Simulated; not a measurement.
# Bands by layer and vacuum level of monolayer LaBr, part 4 of 5

How far below the vacuum do the levels of monolayer LaBr lie, and where along the normal do they sit? Spin–orbit coupling is left out of the bands unless a step names it.

DFT, LDA+U, plane-wave PAW, default files, scalar-relativistic (the session's first sound run).

So far, work function, upper face (eV): step 3 (relaxing the atoms) 4.63; step 4 (bands by layer) 4.63.

**5. With PBEsol**

This step: DFT, PBEsol+U, plane-wave PAW, default files, scalar-relativistic.

The run is repeated with PBEsol on the same cell, to see how much the levels hang on the functional.

input.yaml reads:

```yaml
crystal:
  lattice:
    - [3.932721322, 0.0, 0.0]
    - [-1.966360661, 3.4058365708, 0.0]
    - [0.0, 0.0, 21.8545692171]
  atoms:
    - { symbol: Br, position: [0.3333333333, 0.6666666667, 0.6550203314] }
    - { symbol: La, position: [0.6666666667, 0.3333333333, 0.565386383] }
    - { symbol: La, position: [0.0, 0.0, 0.434613617] }
    - { symbol: Br, position: [0.3333333333, 0.6666666667, 0.3449796686] }
kpoints:
  mp_grid: { grid: [12, 12, 1] }
scf:
  occupations: { method: fermi_dirac, width: 0.05 }
  n_extra_bands: 8
hamiltonian:
  xc: pbesol
  pseudopotentials: { kind: paw }
  hubbard: [{ species: La, l: f, u_eff: 6 }]
output:
  forces: true
  write_potential: true
  volumetric_format: []
  eigenstates:
    kpoints:
      - [0.33333333, 0.33333333, 0.0]
      - [0.31666667, 0.31666667, 0.0]
      - [0.3, 0.3, 0.0]
      - [0.28333333, 0.28333333, 0.0]
      - [0.26666667, 0.26666667, 0.0]
      - [0.25, 0.25, 0.0]
      # [... 40 more points ...]
      - [0.36666667, 0.26666667, 0.0]
      - [0.35, 0.3, 0.0]
    e_range: [-8.0, 4.0]
    unfold:
      supercell_matrix: [[1, 0, 0], [0, 1, 0], [0, 0, 1]]
      layers: { axis: 3, edges: [0.16015, 0.421589, 0.578411, 0.578869, 0.83985] }
```

Started as:

```
> dft run input.yaml --threads 2 --pin off --max-ram 4096MiB --backend cpu --events-out ev --progress --plain --runs-dir out
```

Numbers of over 12 decimals in the logs are rounded to 6 here.

Output:

```text
[...]
Crystal: 4 atoms, lattice volume = 292.725 Å³
Basis set: ecut = 420 eV, 5785 PW (Γ), exchange–correlation on 54×54×300 points (8 copies of the dense FFT grid, shifted against one another)
Bands: 26, of which v1, the nominal top of the filled ones, is band 18 counted from 1 (17 counted from 0)
Symmetry: 12 space group operations
[...]
k-points: 19 of 144
[...]
SCF iter   1: F=—  HF=-17800.333510 eV  |F-HF|=—  |Δ(HF+E_count)|=         —  Δρ=1.51e-2  dr2=3.12e0  ethr=3.10e-3  ⟨swp⟩=11.1  Hψ=3005  notcnv=0  defer=7
[...]
SCF iter  13: F=-17799.617018 eV  HF=-17799.617018 eV  |F-HF|=6.13e-8  |Δ(HF+E_count)|=   9.64e-8  Δρ=3.32e-6  dr2=3.00e-8  ethr=2.78e-10  ⟨swp⟩=29.0  Hψ=5476  notcnv=0
SCF 1 converged in 13 iterations: F = -17799.617018 eV  dr2 = 3.00e-8
[...]
WARN: The input density's exchange-correlation potential varies sharply where the density is thin. Do not read a vacuum level from v_tot or v_xc, or from such a field of the output density. On a cell that repeats whose density bears no net charge and no dipole along the vacuum's axis use v_es (v_loc + v_h of the components); under efield.dipole_correction with no amplitude use v_es + v_field, which holds any external [...]
SCF converged after 13 iterations
Free energy (F): -17799.617018 eV
[...]
Internal energy: -17799.555835 eV  (E = F + TS)
E sigma→0 (E₀):  -17799.586426 eV
Entropy (-TS):   -0.061184 eV (-15.296 meV/atom)
Fermi energy:    1.398191 eV
[...]
--- Forces (eV/Å), atoms counted from 1 ---
  atom   1  Br     0.00000000     0.00000000     0.25887923
  atom   2  La     0.00000000    -0.00000000    -0.01949505
  atom   3  La     0.00000000     0.00000000     0.01949505
  atom   4  Br    -0.00000000    -0.00000000    -0.25887923
  max |Σ_I F_I| component: 5.55e-17 eV/Å
--- Band table (eV; the first three rows and the last of 19) ---
  k-point 0: bands = [... 14 lower, -2.0394, -2.0394, 0.3649, 0.5674, 2.4911, 2.4911, 2.7122, 3.0793, ... 4 higher]
  k-point 1: bands = [... 14 lower, -2.1131, -2.0573, 0.4653, 0.6120, 2.2476, 2.5481, 2.7796, 3.0349, ... 4 higher]
  k-point 2: bands = [... 14 lower, -2.1672, -2.1112, 0.6212, 0.7135, 1.8009, 2.7253, 2.7544, 3.1398, ... 4 higher]
  k-point 18: bands = [... 14 lower, -2.7997, -2.7284, 0.7301, 1.4758, 1.4758, 3.3078, 3.3078, 3.9110, ... 4 higher]
Occupation matrices written to <dir>
```

Run time: 22 s. Hardware: 2 threads of Arm Neoverse V1, shared host; peak memory 0.8 GiB; 44 s of CPU time.

This step gave:

```yaml
free_energy: -17799.6170 eV
energy_at_zero_smearing: -17799.5864 eV
smearing_term_ts: 0.06118 eV
fermi_energy: 1.398 eV
work_function_upper_face: 4.431 eV
work_function_lower_face: 4.431 eV
```

A(k,E), total over k along the path and E. Zero: Fermi level.

Ten even steps from '_' (0.0 eV⁻¹) to '@' (6.6 eV⁻¹), each cell a mean:
```
::--------::::::------::..::----==**++..________________..::
++++++**####**++++++++++++++++++==--::::::::::::::::::--==++
______....::--==++++++++**++++++++==::______________..::____
__________________..--==------..__..::::::::::::::::..______
......________..::::__________::::..____....::::............
========----::::__________________..::--====================
::::::::--==++++==--..........::--==--::..____________..::::
______..________..::==========--::..::::::::......::::::..__
____________________________________________......__________
____________________________________________________________
____________________________________________________________
____________________________________________________________
______________..::==++%%@@%%++==--::....____________________
......::--++++++**##**--::--++**++==++++++++++++++++--......
@@@@@@@@%%****##++::..______....==****++++++++++++**%%@@@@@@
****++++++++==----==++++==++++======++++==--::....::--==++**
........________________________________..--========--::....
____________________________________________________________
____________________________________________________________
____________________________________________________________
____________________________________________________________
____________________________________________________________
```
Columns: k along the path (Å⁻¹) from 0 to 2.52; rows upwards: E (eV) from -7.7 to 2.44.

Peaks of A(k,E) at the labelled points: for each region the eleven nearest the zero at most, each over 6 % of that point's highest, and the highest may be left out; weight and spread sum the levels within three half widths or 0.3 eV, so near peaks share levels. Peaks of the spectral function, the first 40 of 66 rows:

| point | weight on | E (eV) | A (1/eV) | weight near the peak | rms spread of levels (eV) |
| --- | --- | --- | --- | --- | --- |
| K | total | -4.8 | 8.265 | 2 | 0 |
| K | total | -4.4 | 9.075 | 4 | 0.119 |
| K | total | -4.18 | 7.645 | 4 | 0.119 |
| K | total | -0.66 | 4.057 | 1 | 0 |
| K | total | 0.08 | 8.03 | 2 | 0 |
| K | total | 1.9 | 7.984 | 2 | 0 |
| K | total | 2.52 | 4.3 | 1 | 0 |
| K | top | -4.8 | 3.89 | 0.942 | 0 |
| K | top | -4.4 | 4.327 | 1.874 | 0.119 |
| K | top | -4.18 | 3.517 | 1.874 | 0.119 |
| K | top | -0.66 | 0.409 | 0.099 | 0 |
| K | top | 0.08 | 1.018 | 0.252 | 0 |
| K | top | 1.9 | 2.002 | 0.504 | 0 |
| K | top | 2.52 | 0.799 | 0.185 | 0 |
| K | middle | -4.8 | 0.484 | 0.117 | 0 |
| K | middle | -4.38 | 0.419 | 0.249 | 0.112 |
| K | middle | -4.18 | 0.604 | 0.249 | 0.112 |
| K | middle | -0.66 | 3.229 | 0.8 | 0 |
| K | middle | 0.08 | 5.968 | 1.488 | 0 |
| K | middle | 1.9 | 3.945 | 0.983 | 0 |
| K | middle | 2.52 | 2.681 | 0.625 | 0 |
| Γ | total | -4.82 | 4.668 | 2 | 0.093 |
| Γ | total | -4.64 | 4.693 | 2 | 0.093 |
| Γ | total | -3.46 | 14.28 | 4 | 0.027 |
| Γ | total | -1.02 | 4.525 | 2 | 0.101 |
| Γ | total | -0.84 | 4.56 | 2 | 0.101 |
| Γ | total | 1.1 | 8.581 | 3 | 0.104 |
| Γ | total | 1.3 | 5.287 | 3 | 0.104 |
| Γ | total | 1.68 | 8.375 | 2 | 0 |
| Γ | top | -4.82 | 1.941 | 0.853 | 0.093 |
| Γ | top | -4.64 | 2.052 | 0.853 | 0.093 |
| Γ | top | -3.46 | 6.798 | 1.905 | 0.027 |
| Γ | top | -1.02 | 0.703 | 0.32 | 0.101 |
| Γ | top | -0.84 | 0.765 | 0.32 | 0.101 |
| Γ | top | 1.1 | 1.286 | 0.533 | 0.11 |
| Γ | top | 1.32 | 1.174 | 0.533 | 0.11 |
| Γ | top | 1.68 | 1.266 | 0.295 | 0 |
| Γ | middle | -4.82 | 0.777 | 0.291 | 0.091 |
| Γ | middle | -4.64 | 0.58 | 0.291 | 0.091 |
| Γ | middle | -3.48 | 0.681 | 0.188 | 0.027 |

The planar mean, electrostatic potential oscillates, so the rows of the table below give means over windows of 1 Å about each position, cut where the curve ends. Its maxima inside the range that stand out by 2 % of the span (Å: eV): 8.5: -2.90, 10.9: 0.0982, 13.4: -2.90. Its minima: 7.6: -9.19, 9.5: -11.3, 12.4: -11.3, 14.3: -9.19.

From the Fermi level. Table of planar mean, electrostatic potential by z; means over each step:

| z (Å) | planar mean, electrostatic potential (eV) |
| --- | --- |
| 0 | 4.43 |
| 1 | 4.43 |
| 2 | 4.43 |
| 3 | 4.43 |
| 4 | 4.43 |
| 5 | 4.41 |
| 6 | 3.96 |
| 7 | -3.10 |
| 8 | -6.15 |
| 9 | -8.44 |
| 10 | -7.92 |
| 11 | -0.899 |
| 12 | -9.15 |
| 13 | -7.26 |
| 14 | -6.94 |
| 15 | -1.40 |
| 16 | 4.14 |
| 17 | 4.42 |
| 18 | 4.43 |
| 19 | 4.43 |
| 20 | 4.43 |
| 21 | 4.43 |

Levels are drawn here with a half width of 0.08 eV, so heights of A(k,E) don't compare between steps with other widths.

Side by side:

```
                      quantity  this run  base run  difference
work function, upper face (eV)    4.4307    4.6331      -0.202
work function, lower face (eV)    4.4307    4.6331      -0.202
```

One result that differs is the work function, upper face, 4.43 eV against 4.63 eV.

**6. Constant-energy maps**

This step: DFT, LDA+U, plane-wave PAW, default files, scalar-relativistic.

Analysers record intensity over the zone at fixed energy, so the same weights are taken on a square grid of wave vectors.

input.yaml, the sections that differ from step 5:

```yaml
hamiltonian:
  xc: lda
  pseudopotentials: { kind: paw }
  hubbard: [{ species: La, l: f, u_eff: 6 }]
output:
  forces: true
  write_potential: true
  volumetric_format: []
  eigenstates:
    kpoints:
      - [0.3183818, -0.2494896, 0.0]
      - [0.4035841, -0.2920907, 0.0]
      - [0.4887863, -0.3346919, 0.0]
      - [-0.4260114, -0.377293, 0.0]
      - [-0.3408091, -0.4198941, 0.0]
      - [-0.2556068, -0.4624953, 0.0]
      # [... 73 more points ...]
      - [-0.0852023, 0.0426011, 0.0]
      - [0.0, 0.0, 0.0]
    e_range: [-3.0, 1.5]
    unfold:
      supercell_matrix: [[1, 0, 0], [0, 1, 0], [0, 0, 1]]
      layers: { axis: 3, edges: [0.16015, 0.421589, 0.578411, 0.578869, 0.83985] }
# crystal, kpoints, scf: as in step 5
```

Output:

```text
[...]
Crystal: 4 atoms, lattice volume = 292.725 Å³
Basis set: ecut = 420 eV, 5785 PW (Γ)
Bands: 26, of which v1, the nominal top of the filled ones, is band 18 counted from 1 (17 counted from 0)
Symmetry: 12 space group operations
[...]
k-points: 19 of 144
[...]
SCF iter   1: F=—  HF=-17544.661068 eV  |F-HF|=—  |Δ(HF+E_count)|=         —  Δρ=1.44e-2  dr2=2.93e0  ethr=3.10e-3  ⟨swp⟩=11.3  Hψ=3017  notcnv=0  defer=8
[...]
SCF iter  13: F=-17543.955675 eV  HF=-17543.955675 eV  |F-HF|=5.25e-8  |Δ(HF+E_count)|=   7.25e-8  Δρ=3.25e-6  dr2=2.77e-8  ethr=2.78e-10  ⟨swp⟩=29.6  Hψ=5443  notcnv=0
SCF 1 converged in 13 iterations: F = -17543.955675 eV  dr2 = 2.77e-8
[...]
SCF converged after 13 iterations
Free energy (F): -17543.955675 eV
[...]
Internal energy: -17543.894047 eV  (E = F + TS)
E sigma→0 (E₀):  -17543.924861 eV
Entropy (-TS):   -0.061628 eV (-15.407 meV/atom)
Fermi energy:    1.219208 eV
[...]
--- Forces (eV/Å), atoms counted from 1 ---
  atom   1  Br     0.00000000     0.00000000     0.07448831
  atom   2  La     0.00000000    -0.00000000     0.04976978
  atom   3  La    -0.00000000     0.00000000    -0.04976978
  atom   4  Br     0.00000000    -0.00000000    -0.07448831
  max |Σ_I F_I| component: 3.01e-17 eV/Å
--- Band table (eV; the first three rows and the last of 19) ---
  k-point 0: bands = [... 14 lower, -2.2026, -2.2026, 0.1776, 0.3862, 2.2943, 2.2943, 2.5073, 2.8818, ... 4 higher]
  k-point 1: bands = [... 14 lower, -2.2770, -2.2207, 0.2834, 0.4324, 2.0531, 2.3507, 2.5762, 2.8303, ... 4 higher]
  k-point 2: bands = [... 14 lower, -2.3317, -2.2752, 0.4461, 0.5363, 1.6107, 2.5266, 2.5543, 2.9308, ... 4 higher]
  k-point 18: bands = [... 14 lower, -2.9642, -2.8922, 0.5609, 1.2991, 1.2991, 3.1064, 3.1064, 3.7112, ... 4 higher]
Occupation matrices written to <dir>
```

Wall time 31 s (2 threads); peak memory 1 GiB.

Numbers from this step:

```yaml
free_energy: -17543.9557 eV
energy_at_zero_smearing: -17543.9249 eV
smearing_term_ts: 0.06163 eV
fermi_energy: 1.219 eV
work_function_upper_face: 4.633 eV
work_function_lower_face: 4.633 eV
```

A(k, E = +0.00 eV), top over kx and ky. Zero: Fermi level; centre [0, 0, 0]; axes [1, 0, 0], [0, 1, 0].

Values in eV⁻¹, 12 rows by 16 columns, each cell a mean:
```
0.558 0.559 0.500 0.578 0.525 0.438 0.559 0.623 0.623 0.559 0.438 0.525 0.578 0.500 0.559 0.558
0.601 0.551 0.379 0.561 0.581 0.575 0.661 0.757 0.757 0.661 0.575 0.581 0.561 0.379 0.551 0.601
0.470 0.517 0.698 0.573 0.510 0.402 0.516 0.500 0.500 0.516 0.402 0.510 0.573 0.698 0.517 0.470
0.499 0.656 0.784 0.652 0.539 0.572 0.505 0.357 0.357 0.505 0.572 0.539 0.652 0.784 0.656 0.499
0.466 0.626 0.665 0.523 0.430 0.335 0.161 0.072 0.072 0.161 0.335 0.430 0.523 0.665 0.626 0.466
0.561 0.594 0.437 0.556 0.470 0.136 0.033 0.023 0.023 0.033 0.136 0.470 0.556 0.437 0.594 0.561
0.561 0.594 0.437 0.556 0.470 0.136 0.033 0.023 0.023 0.033 0.136 0.470 0.556 0.437 0.594 0.561
0.466 0.626 0.665 0.523 0.430 0.335 0.161 0.072 0.072 0.161 0.335 0.430 0.523 0.665 0.626 0.466
0.499 0.656 0.784 0.652 0.539 0.572 0.505 0.357 0.357 0.505 0.572 0.539 0.652 0.784 0.656 0.499
0.470 0.517 0.698 0.573 0.510 0.402 0.516 0.500 0.500 0.516 0.402 0.510 0.573 0.698 0.517 0.470
0.601 0.551 0.379 0.561 0.581 0.575 0.661 0.757 0.757 0.661 0.575 0.581 0.561 0.379 0.551 0.601
0.558 0.559 0.500 0.578 0.525 0.438 0.559 0.623 0.623 0.559 0.438 0.525 0.578 0.500 0.559 0.558
```
Columns: kx (Å⁻¹) from -1.09 to 1.09; rows upwards: ky (Å⁻¹) from -1.09 to 1.09.

(Part 4 of 5 ends here.)

[Logs are printed without paths, hosts, clocks, repeated set-up lines and the standing remarks that a program may print on its own settings, such as how far it seeks lower states.]

[Hosts, paths, dates, database ids (printed as entryN), source tags and the programs' standing remarks are cut or masked in the printed files.]

[Maps of the electrostatic potential energy from the program leave out the sawtooth potential of an applied field or a dipole correction, so their vacuum need not be flat; work functions include it.]
